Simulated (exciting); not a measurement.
# Electron–core-hole interaction in the Ag L₃ spectrum of AgClO3

How far do the exchange and direct terms reshape the Ag L₃ edge of AgClO3?

Calculated with exciting sodium; X-ray absorption, core-level Bethe-Salpeter equation, exchange and statically screened direct term, Tamm-Dancoff, all-electron LAPW+lo LDA.

Most raw output is cut from this account.

## (1) The starting structure

The structure is trigonal, space group R3m (No. 160). Conventional cell: a = 5.493 Å, b = 5.493 Å, c = 8.821 Å, α = 90.00°, β = 90.00°, γ = 120.00°. Ag has 3 O at 2.59 Å nearest. Cl has 3 O at 1.51 Å nearest. Nearest to O lie 1 Cl at 1.51 Å and 1 Ag at 2.59 Å. Farther neighbours and most contacts between anions are not listed.

Coordinates:

```cif
data_structure
_symmetry_space_group_name_H-M 'P 1'
_symmetry_Int_Tables_number 1
_cell_length_a 4.3249
_cell_length_b 4.3249
_cell_length_c 4.3249
_cell_angle_alpha 78.851
_cell_angle_beta 78.851
_cell_angle_gamma 78.851
_cell_volume 76.84
loop_
_atom_site_label
_atom_site_type_symbol
_atom_site_fract_x
_atom_site_fract_y
_atom_site_fract_z
_atom_site_occupancy
Ag1 Ag 0.02334 0.02334 0.02334 1
Cl2 Cl 0.50548 0.50548 0.50548 1
O3 O 0.42309 0.42309 0.86499 1
O4 O 0.42309 0.86499 0.42309 1
O5 O 0.86499 0.42309 0.42309 1
```

Differences between curves are given as r.m.s. difference over r.m.s. height.

## (2) Ground state

The species files are the program's own, with muffin-tin radii set in the input.

The input, input.xml:

```
<input>
  <title>AgClO3</title>
  <structure speciespath="." autormt="false" epslat="1.0e-5">
    <crystal>
      <basevect>5.1904352136 2.9966991678 5.5565946658</basevect>
      <basevect>-5.1904352136 2.9966991678 5.5565946658</basevect>
      <basevect>0.0000000000 -5.9933983355 5.5565946658</basevect>
    </crystal>
    <species speciesfile="Ag.xml" rmt="2.012">
      <atom coord="0.0233370000 0.0233370000 0.0233370000"/>
    </species>
    <species speciesfile="Cl.xml" rmt="1.388">
      <atom coord="0.5054840000 0.5054840000 0.5054840000"/>
    </species>
    <species speciesfile="O.xml" rmt="1.388">
      <atom coord="0.4230930000 0.4230930000 0.8649920000"/>
      <atom coord="0.4230930000 0.8649920000 0.4230930000"/>
      <atom coord="0.8649920000 0.4230930000 0.4230930000"/>
    </species>
  </structure>
  <groundstate do="fromscratch" xctype="LDA_PW" ngridk="4 4 4" rgkmax="7" gmaxvr="15" nempty="8" swidth="0.001" maxscl="100" epsengy="1e-5"/>
</input>
```

The run is started by

```
$ OMP_NUM_THREADS=1 mpirun -n 4 exciting
```

Run time: 3.4 min. Hardware: 4 MPI ranks of Intel Xeon at 2.70GHz, shared host.

The mesh shows a gap of 2.45 eV. Core levels (Dirac, from the valence top):

| atom | level | energy (eV) |
| --- | --- | --- |
| Ag | 2s1/2 | -3716.3 |
| Ag | 2p1/2 | -3455.2 |
| Ag | 2p3/2 | -3280.1 |
| Ag | 3s1/2 | -675.4 |
| Ag | 3p1/2 | -571.4 |
| Ag | 3p3/2 | -540.5 |
| Ag | 3d3/2 | -355.7 |
| Ag | 3d5/2 | -349.4 |

## (3) A richer basis for the empty states

Each species file gets more local orbitals, built from u and its energy derivative at 0.15 Ha and u at 0.9 Ha.

input.xml is that of step 2.

The input, SPECIES.xml, added lines:

```
<lo l="L">  <!-- L = 0, 1, 2 -->
  <wf matchingOrder="0" trialEnergy="0.1500" searchE="false"/>
  <wf matchingOrder="1" trialEnergy="0.1500" searchE="false"/>
  <wf matchingOrder="0" trialEnergy="0.9000" searchE="false"/>
</lo>
```

The run is started by

```
$ OMP_NUM_THREADS=1 mpirun -n 4 exciting
```

Wall time 3.5 min (4 MPI ranks).

Against the first ground state the total energy moves by -14 meV an atom and the gap by -0.01 eV.

## (4) Screening, kernels and BSE for Ag atom 1

The absorber has 3 O at 2.59 Å and 6 O at 2.95 Å (9-fold, site symmetry 3m).

input.xml: that of step 3 with these lines changed.

```diff
@@ -20,3 +20,19 @@
   </structure>
-  <groundstate do="fromscratch" xctype="LDA_PW" ngridk="4 4 4" rgkmax="7" gmaxvr="15" nempty="8" swidth="0.001" maxscl="100" epsengy="1e-5"/>
+  <groundstate do="skip" xctype="LDA_PW" ngridk="4 4 4" rgkmax="7" gmaxvr="15" nempty="8" swidth="0.001" maxscl="100" epsengy="1e-5"/>
+  <xs xstype="BSE" ngridk="3 3 3" ngridq="3 3 3" vkloff="0.097 0.273 0.493" rgkmax="7" nempty="32" gqmax="3" lmaxapwwf="5" lmaxemat="3" broad="0.04410" tevout="true">
+    <energywindow intv="120.188 121.805" points="439"/>
+    <screening screentype="full" nempty="54"/>
+    <BSE xas="true" xasspecies="1" xasatom="1" xasedge="L3" bsetype="singlet" nstlxas="1 28"/>
+    <qpointset>
+      <qpoint>0 0 0</qpoint>
+    </qpointset>
+    <plan>
+      <doonly task="xsgeneigvec"/>
+      <doonly task="writepmatxs"/>
+      <doonly task="scrgeneigvec"/>
+      <doonly task="scrwritepmat"/>
+      <doonly task="screen"/>
+      <doonly task="scrcoulint"/>
+    </plan>
+  </xs>
 </input>
```

The input, input.xml for the exchange start (cutoff and plan only):

```
  gqmax="2"
  <plan>
    <doonly task="exccoulint"/>
  </plan>
```

The input, input.xml for the last start (plan only):

```
  <plan>
    <doonly task="bse"/>
  </plan>
```

The run is started by

```
$ OMP_NUM_THREADS=1 mpirun -n 4 exciting
$ OMP_NUM_THREADS=1 mpirun -n 4 exciting
$ OMP_NUM_THREADS=4 exciting
```

Run time: 13 min. Hardware: 4 MPI ranks.

Wall time by task: xsgeneigvec 21 s, writepmatxs 8.7 s, scrgeneigvec 17 s, scrwritepmat 9.3 s, screen 2.6 min, scrcoulint 2.6 min, exccoulint 6.2 min, bse 27 s.

The Ag L₃ spectrum of Ag atom 1 (energy from the Kohn–Sham onset, core level to the lowest empty state found on the meshes used, 3282.49 eV; the ground-state mesh sets it, and the shifted mesh has its lowest transition 0.32 eV above it; Im ε scaled to the maximum of the singlet run; cut below the end of the band set):

| E (eV) | isotropic | ε ⊥ c | ε ∥ c |
| --- | --- | --- | --- |
| -6.5 | 0.03 | 0.03 | 0.03 |
| -6.0 | 0.03 | 0.03 | 0.03 |
| -5.5 | 0.03 | 0.03 | 0.04 |
| -5.0 | 0.04 | 0.04 | 0.04 |
| -4.5 | 0.05 | 0.04 | 0.05 |
| -4.0 | 0.06 | 0.05 | 0.06 |
| -3.5 | 0.07 | 0.07 | 0.08 |
| -3.0 | 0.09 | 0.09 | 0.11 |
| -2.5 | 0.13 | 0.12 | 0.15 |
| -2.0 | 0.16 | 0.14 | 0.18 |
| -1.5 | 0.16 | 0.15 | 0.18 |
| -1.0 | 0.14 | 0.13 | 0.16 |
| -0.5 | 0.13 | 0.13 | 0.14 |
| 0.0 | 0.14 | 0.13 | 0.14 |
| 0.5 | 0.15 | 0.15 | 0.15 |
| 1.0 | 0.17 | 0.17 | 0.16 |
| 1.5 | 0.19 | 0.20 | 0.18 |
| 2.0 | 0.22 | 0.23 | 0.21 |
| 2.5 | 0.25 | 0.26 | 0.24 |
| 3.0 | 0.29 | 0.29 | 0.28 |
| 3.5 | 0.31 | 0.32 | 0.31 |
| 4.0 | 0.32 | 0.32 | 0.32 |
| 4.5 | 0.32 | 0.32 | 0.32 |
| 5.0 | 0.32 | 0.32 | 0.33 |
| 5.5 | 0.35 | 0.34 | 0.35 |
| 6.0 | 0.38 | 0.38 | 0.39 |
| 6.5 | 0.42 | 0.42 | 0.43 |
| 7.0 | 0.48 | 0.47 | 0.50 |
| 7.5 | 0.59 | 0.57 | 0.62 |
| 8.0 | 0.75 | 0.73 | 0.78 |
| 8.5 | 0.91 | 0.91 | 0.91 |
| 9.0 | 0.99 | 1.02 | 0.95 |
| 9.5 | 0.98 | 1.02 | 0.91 |
| 10.0 | 0.91 | 0.95 | 0.82 |
| 10.5 | 0.83 | 0.88 | 0.73 |
| 11.0 | 0.78 | 0.84 | 0.67 |
| 11.5 | 0.78 | 0.84 | 0.66 |
| 12.0 | 0.79 | 0.85 | 0.68 |
| 12.5 | 0.82 | 0.86 | 0.74 |
| 13.0 | 0.86 | 0.88 | 0.82 |
| 13.5 | 0.90 | 0.89 | 0.91 |
| 14.0 | 0.92 | 0.89 | 0.97 |
| 14.5 | 0.94 | 0.90 | 1.02 |
| 15.0 | 0.95 | 0.90 | 1.04 |
| 15.5 | 0.94 | 0.89 | 1.04 |
| 16.0 | 0.90 | 0.85 | 1.00 |
| 16.5 | 0.83 | 0.78 | 0.93 |
| 17.0 | 0.76 | 0.71 | 0.84 |
| 17.5 | 0.69 | 0.65 | 0.76 |
| 18.0 | 0.63 | 0.60 | 0.71 |
| 18.5 | 0.60 | 0.57 | 0.67 |
| 19.0 | 0.58 | 0.55 | 0.64 |
| 19.5 | 0.55 | 0.53 | 0.60 |
| 20.0 | 0.52 | 0.50 | 0.56 |
| 20.5 | 0.49 | 0.48 | 0.52 |

Maxima (height): -1.7 eV (0.16), 9.1 eV (1.00) and 15.0 eV (0.95).

The Hamiltonian has 3024 rows. The lowest groups of eigenvalues and the brightest ones, on the scale above (the program counts from the shifted mesh's onset, 0.32 eV higher). Core spinors bring spin-forbidden partners, so dark means forbidden by spin or by symmetry, and the shifted mesh splits states that symmetry would keep together:

| energy (eV) | states within 10 meV | relative strength |
| --- | --- | --- |
| -1.828 | 4 | 0.92 |
| -0.386 | 4 | 0.025 |
| -0.135 | 4 | 0.017 |
| 0.126 | 4 | 0.020 |
| 0.187 | 4 | 0.013 |
| 0.380 | 4 | 0.0056 |
| 8.174 | 4 | 1.00 |
| 8.452 | 4 | 0.41 |
| 8.477 | 4 | 0.41 |
| 8.682 | 4 | 0.36 |
| 8.791 | 4 | 0.35 |
| 13.276 | 4 | 0.32 |

## (5) Independent particles

input.xml: that of step 4 with these lines changed.

```diff
@@ -24,3 +24,3 @@
     <screening screentype="full" nempty="54"/>
-    <BSE xas="true" xasspecies="1" xasatom="1" xasedge="L3" bsetype="singlet" nstlxas="1 28"/>
+    <BSE xas="true" xasspecies="1" xasatom="1" xasedge="L3" bsetype="IP" nstlxas="1 28"/>
     <qpointset>
@@ -29,8 +29,3 @@
     <plan>
-      <doonly task="xsgeneigvec"/>
-      <doonly task="writepmatxs"/>
-      <doonly task="scrgeneigvec"/>
-      <doonly task="scrwritepmat"/>
-      <doonly task="screen"/>
-      <doonly task="scrcoulint"/>
+      <doonly task="bse"/>
     </plan>
```

The run is started by

```
$ OMP_NUM_THREADS=4 exciting
```

It took 3 s on 4 threads.

Maxima (height): 11.2 eV (0.69) and 18.1 eV (1.03). The spectrum differs from the singlet run by 41 % r.m.s. Moving the earlier curve by +3.3 eV leaves 17 %. The highest maximum lies at 18.1 eV (1.03), against 9.1 eV (1.00).

## (6) Exchange alone

input.xml: that of step 5 with these lines changed.

```diff
@@ -24,3 +24,3 @@
     <screening screentype="full" nempty="54"/>
-    <BSE xas="true" xasspecies="1" xasatom="1" xasedge="L3" bsetype="IP" nstlxas="1 28"/>
+    <BSE xas="true" xasspecies="1" xasatom="1" xasedge="L3" bsetype="RPA" nstlxas="1 28"/>
     <qpointset>
```

The run is started by

```
$ OMP_NUM_THREADS=4 exciting
```

Wall time 33 s (4 threads).

Maxima (height): 11.2 eV (0.69) and 18.1 eV (1.03). The spectrum is that of the independent-particle run within 1 %.

## (7) Local-field cutoff

Changed against the first singlet run: cutoff of the screened term (bohr⁻¹) from 3 to 4.

input.xml: that of step 6 with these lines changed.

```diff
@@ -21,6 +21,6 @@
   <groundstate do="skip" xctype="LDA_PW" ngridk="4 4 4" rgkmax="7" gmaxvr="15" nempty="8" swidth="0.001" maxscl="100" epsengy="1e-5"/>
-  <xs xstype="BSE" ngridk="3 3 3" ngridq="3 3 3" vkloff="0.097 0.273 0.493" rgkmax="7" nempty="32" gqmax="3" lmaxapwwf="5" lmaxemat="3" broad="0.04410" tevout="true">
+  <xs xstype="BSE" ngridk="3 3 3" ngridq="3 3 3" vkloff="0.097 0.273 0.493" rgkmax="7" nempty="32" gqmax="4" lmaxapwwf="5" lmaxemat="3" broad="0.04410" tevout="true">
     <energywindow intv="120.188 121.805" points="439"/>
     <screening screentype="full" nempty="54"/>
-    <BSE xas="true" xasspecies="1" xasatom="1" xasedge="L3" bsetype="RPA" nstlxas="1 28"/>
+    <BSE xas="true" xasspecies="1" xasatom="1" xasedge="L3" bsetype="singlet" nstlxas="1 28"/>
     <qpointset>
@@ -29,3 +29,5 @@
     <plan>
-      <doonly task="bse"/>
+      <doonly task="xsgeneigvec"/>
+      <doonly task="screen"/>
+      <doonly task="scrcoulint"/>
     </plan>
```

The input, input.xml for the exchange start (cutoff and plan only):

```
  gqmax="2"
  <plan>
    <doonly task="exccoulint"/>
  </plan>
```

The input, input.xml for the last start (plan only):

```
  <plan>
    <doonly task="bse"/>
  </plan>
```

The run is started by

```
$ OMP_NUM_THREADS=1 mpirun -n 4 exciting
$ OMP_NUM_THREADS=1 mpirun -n 4 exciting
$ OMP_NUM_THREADS=4 exciting
```

Wall time 23 min (4 MPI ranks).

Wall time by task: xsgeneigvec 21 s, screen 7.9 min, scrcoulint 8.6 min, exccoulint 5.6 min, bse 29 s.

The spectrum differs from the singlet run by 1 % r.m.s. The first bright state moves from -1.83 to -2.09 eV. 

| E (eV) | first run | this run |
| --- | --- | --- |
| -7.0 | 0.02 | 0.03 |
| -6.0 | 0.03 | 0.03 |
| -5.0 | 0.04 | 0.04 |
| -4.0 | 0.06 | 0.06 |
| -3.0 | 0.09 | 0.11 |
| -2.0 | 0.16 | 0.16 |
| -1.0 | 0.14 | 0.13 |
| 0.0 | 0.14 | 0.13 |
| 1.0 | 0.17 | 0.17 |
| 2.0 | 0.22 | 0.22 |
| 3.0 | 0.29 | 0.29 |
| 4.0 | 0.32 | 0.31 |
| 5.0 | 0.32 | 0.32 |
| 6.0 | 0.38 | 0.38 |
| 7.0 | 0.48 | 0.49 |
| 8.0 | 0.75 | 0.75 |
| 9.0 | 0.99 | 1.00 |
| 10.0 | 0.91 | 0.91 |
| 11.0 | 0.78 | 0.79 |
| 12.0 | 0.79 | 0.80 |
| 13.0 | 0.86 | 0.86 |
| 14.0 | 0.92 | 0.92 |
| 15.0 | 0.95 | 0.95 |
| 16.0 | 0.90 | 0.90 |
| 17.0 | 0.76 | 0.75 |
| 18.0 | 0.63 | 0.63 |
| 19.0 | 0.58 | 0.57 |
| 20.0 | 0.52 | 0.52 |

## (8) A changed run

In this try the input is made faulty on purpose, to show what that does.

input.xml: that of step 7 with these lines changed.

```diff
@@ -21,3 +21,3 @@
   <groundstate do="skip" xctype="LDA_PW" ngridk="4 4 4" rgkmax="7" gmaxvr="15" nempty="8" swidth="0.001" maxscl="100" epsengy="1e-5"/>
-  <xs xstype="BSE" ngridk="3 3 3" ngridq="3 3 3" vkloff="0.097 0.273 0.493" rgkmax="7" nempty="32" gqmax="4" lmaxapwwf="5" lmaxemat="3" broad="0.04410" tevout="true">
+  <xs xstype="BSE" ngridk="2 2 2" ngridq="2 2 2" vkloff="0 0 0" rgkmax="7" nempty="32" gqmax="3" lmaxapwwf="5" lmaxemat="3" broad="0.04410" tevout="true">
     <energywindow intv="120.188 121.805" points="439"/>
@@ -30,2 +30,5 @@
       <doonly task="xsgeneigvec"/>
+      <doonly task="writepmatxs"/>
+      <doonly task="scrgeneigvec"/>
+      <doonly task="scrwritepmat"/>
       <doonly task="screen"/>
```

The input, input.xml for the exchange start (cutoff and plan only):

```
  gqmax="2"
  <plan>
    <doonly task="exccoulint"/>
  </plan>
```

The input, input.xml for the last start (plan only):

```
  <plan>
    <doonly task="bse"/>
  </plan>
```

It took 2.6 min on 4 MPI ranks.

The input has a fault: a coarse mesh through the zone centre samples only symmetric points. In all it changes the k mesh from 3×3×3 to 2×2×2 and mesh offset from shifted to 0 0 0. The spectrum differs from the singlet run by 10 % r.m.s. The highest maximum lies at 14.4 eV (1.11), against 9.1 eV (1.00). The first bright state moves from -1.83 to -1.89 eV. The lowest bare transition of this run lies at 0.00 eV, against 0.32. A coarse mesh samples few band energies, and it inflates the long-range part of the attraction. Symmetric points repeat the same band energies.

| E (eV) | first run | this run |
| --- | --- | --- |
| -6.0 | 0.03 | 0.03 |
| -5.0 | 0.04 | 0.04 |
| -4.0 | 0.06 | 0.05 |
| -3.0 | 0.09 | 0.09 |
| -2.0 | 0.16 | 0.15 |
| -1.0 | 0.14 | 0.14 |
| 0.0 | 0.14 | 0.15 |
| 1.0 | 0.17 | 0.17 |
| 2.0 | 0.22 | 0.21 |
| 3.0 | 0.29 | 0.27 |
| 4.0 | 0.32 | 0.28 |
| 5.0 | 0.32 | 0.27 |
| 6.0 | 0.38 | 0.35 |
| 7.0 | 0.48 | 0.54 |
| 8.0 | 0.75 | 0.88 |
| 9.0 | 0.99 | 1.00 |
| 10.0 | 0.91 | 0.83 |
| 11.0 | 0.78 | 0.71 |
| 12.0 | 0.79 | 0.71 |
| 13.0 | 0.86 | 0.80 |
| 14.0 | 0.92 | 1.06 |
| 15.0 | 0.95 | 1.01 |
| 16.0 | 0.90 | 0.77 |
| 17.0 | 0.76 | 0.73 |
| 18.0 | 0.63 | 0.72 |
| 19.0 | 0.58 | 0.65 |
| 20.0 | 0.52 | 0.53 |

## (9) From independent particles to the full kernel

| level | curve passes 0.15 (eV) | highest maximum (eV) | its height |
| --- | --- | --- | --- |
| IP | 1.3 | 18.1 | 1.03 |
| RPA | 1.3 | 18.1 | 1.03 |
| singlet | -2.1 | 9.1 | 1.00 |

| E (eV) | IP | RPA | singlet |
| --- | --- | --- | --- |
| -6.0 | 0.02 | 0.02 | 0.03 |
| -5.0 | 0.02 | 0.02 | 0.04 |
| -4.0 | 0.02 | 0.02 | 0.06 |
| -3.0 | 0.03 | 0.03 | 0.09 |
| -2.0 | 0.04 | 0.04 | 0.16 |
| -1.0 | 0.05 | 0.05 | 0.14 |
| 0.0 | 0.08 | 0.08 | 0.14 |
| 1.0 | 0.13 | 0.13 | 0.17 |
| 2.0 | 0.17 | 0.17 | 0.22 |
| 3.0 | 0.17 | 0.17 | 0.29 |
| 4.0 | 0.18 | 0.18 | 0.32 |
| 5.0 | 0.20 | 0.20 | 0.32 |
| 6.0 | 0.24 | 0.24 | 0.38 |
| 7.0 | 0.25 | 0.25 | 0.48 |
| 8.0 | 0.27 | 0.27 | 0.75 |
| 9.0 | 0.35 | 0.35 | 0.99 |
| 10.0 | 0.54 | 0.54 | 0.91 |
| 11.0 | 0.69 | 0.69 | 0.78 |
| 12.0 | 0.67 | 0.67 | 0.79 |
| 13.0 | 0.66 | 0.66 | 0.86 |
| 14.0 | 0.72 | 0.72 | 0.92 |
| 15.0 | 0.82 | 0.82 | 0.95 |
| 16.0 | 0.88 | 0.88 | 0.90 |
| 17.0 | 0.97 | 0.97 | 0.76 |
| 18.0 | 1.03 | 1.03 | 0.63 |
| 19.0 | 0.97 | 0.97 | 0.58 |
| 20.0 | 0.90 | 0.90 | 0.52 |

## (10) What came out

| Quantity | Value |
| --- | --- |
| absorber and edge | Ag L₃, atom 1 |
| surroundings | 3 O at 2.59 Å and 6 O at 2.95 Å (9-fold, site symmetry 3m) |
| first bright state | -1.83 eV from the Kohn–Sham onset, on this mesh |
| highest maximum | 9.1 eV |
| cost of the BSE run | 13 min on 4 MPI ranks of Intel Xeon at 2.70GHz, shared host; the last task ran on as many threads |

In words: Is a core exciton bound? Yes on this mesh: the first bright state (over 5 % of the brightest) lies at -1.83 eV from the Kohn–Sham onset and at -2.15 eV from the lowest bare transition of its own mesh. Changing the cutoff of the screened term (bohr⁻¹) from 3 to 4 alters the spectrum by 1 % r.m.s. Exchange alone changes the independent-particle spectrum by 0.0 % r.m.s. With 27 k points the binding energies are rough, and fine structure above the first lines is partly noise of the mesh. The kernel cutoff is low for a compact core orbital, so the effect of exchange is a lower bound. The zero comes from the unshifted 4×4×4 ground-state mesh; it is exact only where the band minimum lies on that mesh. The conduction states carry no spin here, so the exchange coupling to the spinor core hole is only partly held. This core level is treated alone, with no coupling to its spin–orbit partner. The Kohn–Sham onset, 3282 eV, is no photon energy (tabulated edge of the element: 3351 eV): the scale needs a rigid shift. Bands and screening come from semilocal DFT, whose small gap overscreens. Vibrations and energy-dependent lifetimes are left out. The structure is a Materials Project entry, computed there, and may be a hypothetical form.

[Logs are printed without paths, hosts, clocks, repeated set-up lines and the standing remarks that a program may print on its own settings, such as how far it seeks lower states.]

[Hosts, paths, dates, database ids (printed as entryN), source tags and the programs' standing remarks are cut or masked in the printed files.]
